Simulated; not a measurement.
## BAs: B_T against temperature, fitted and tested on a withheld row

System: BAs, 1 B and 1 As in the cell, space group F-43m. Cell as run: a = 3.383, b = 3.383, c = 3.383 Å, angles 60.0, 60.0, 60.0°, 2 atoms. From the study “How BAs (F-43m) expands on warming”.

Method: DFT r2SCAN, scalar-relativistic, plane waves, PAW. Settings shared by all rows: cutoff 580 eV, 12×12×12 k-mesh, fixed occupations, search for lower states off, menu sort level, 4×4×4 q-mesh, PAW set soft 2. The program's warnings: phonon interpolation lacks quadrupole term and thermal expansion settings.

Quasi-harmonic; a, b, c are the run's own cell vectors.

The table, with one value held back:

```tsv
temperature (K)	B_T (GPa)
0	138.17
50	138.16
100	138.07
150	137.86
200	137.56
250	137.17
298.15	136.73
300	136.72
350	?
400	135.71
450	135.18
500	134.63
550	134.07
600	133.51
650	132.94
700	132.36
750	131.78
800	131.20
```

Q: What B_T should the row at temperature = 350 K hold? Fit a suitable law to the other rows.

**Law.** Once most modes are excited, both the growth of the volume and the vibrations' own part of the curvature go almost in proportion to T, so B_T is close to a straight line. Only rows from 300 K up are used. In symbols, B_T = c0 + c1 τ, τ = T/100 K, with B_T in GPa.

**Fit.** Least squares on 10 rows: the means are 5.7 for τ and 133.81 for the value; the sums about the means are Sxx = 23.1 and Sxy = -25.685. So c1 = Sxy/Sxx = -1.1119 and c0 = 133.81 − c1 × 5.7 = 140.148.

```tsv
temperature (K)	τ	computed	fit	computed − fit
300	3	136.72	136.812	-0.092
400	4	135.71	135.700	0.010
450	4.5	135.18	135.144	0.036
500	5	134.63	134.588	0.042
550	5.5	134.07	134.033	0.037
600	6	133.51	133.477	0.033
650	6.5	132.94	132.921	0.019
700	7	132.36	132.365	-0.005
750	7.5	131.78	131.809	-0.029
800	8	131.20	131.253	-0.053
```

The modulus falls by 1.11 GPa for each 100 K, 0.81 % of its value at 300 K.

**Prediction.** At temperature = 350 K, τ = 3.5, so the law predicts 136.256 GPa. The computed value is 136.23 GPa, 0.026 below the prediction (under 0.1 % of it). The row lies between fitted rows, so this is an interpolation. The miss is smaller than the rms residual of the fit, 0.043.

Cost of the run (DFPT phonons and thermal expansion, r2SCAN, BAs, 2 atoms, k-mesh 12×12×12, cutoff 580 eV, q-mesh 4×4×4): 1.6 h of wall time on 8 threads of Arm Neoverse N1, shared host.

[Logs are printed without paths, hosts, clocks, repeated set-up lines and the standing remarks that a program may print on its own settings, such as how far it seeks lower states.]

[Hosts, paths, dates, database ids (printed as entryN), source tags and the programs' standing remarks are cut or masked in the printed files.]

[A step with changed settings may run another functional than the one named; its input shows which.]

[Pressures of single members of a volume series are the stress at the run's cutoff; with an incomplete basis they can lie off −dE/dV of the same runs, and they are not shown converged.]
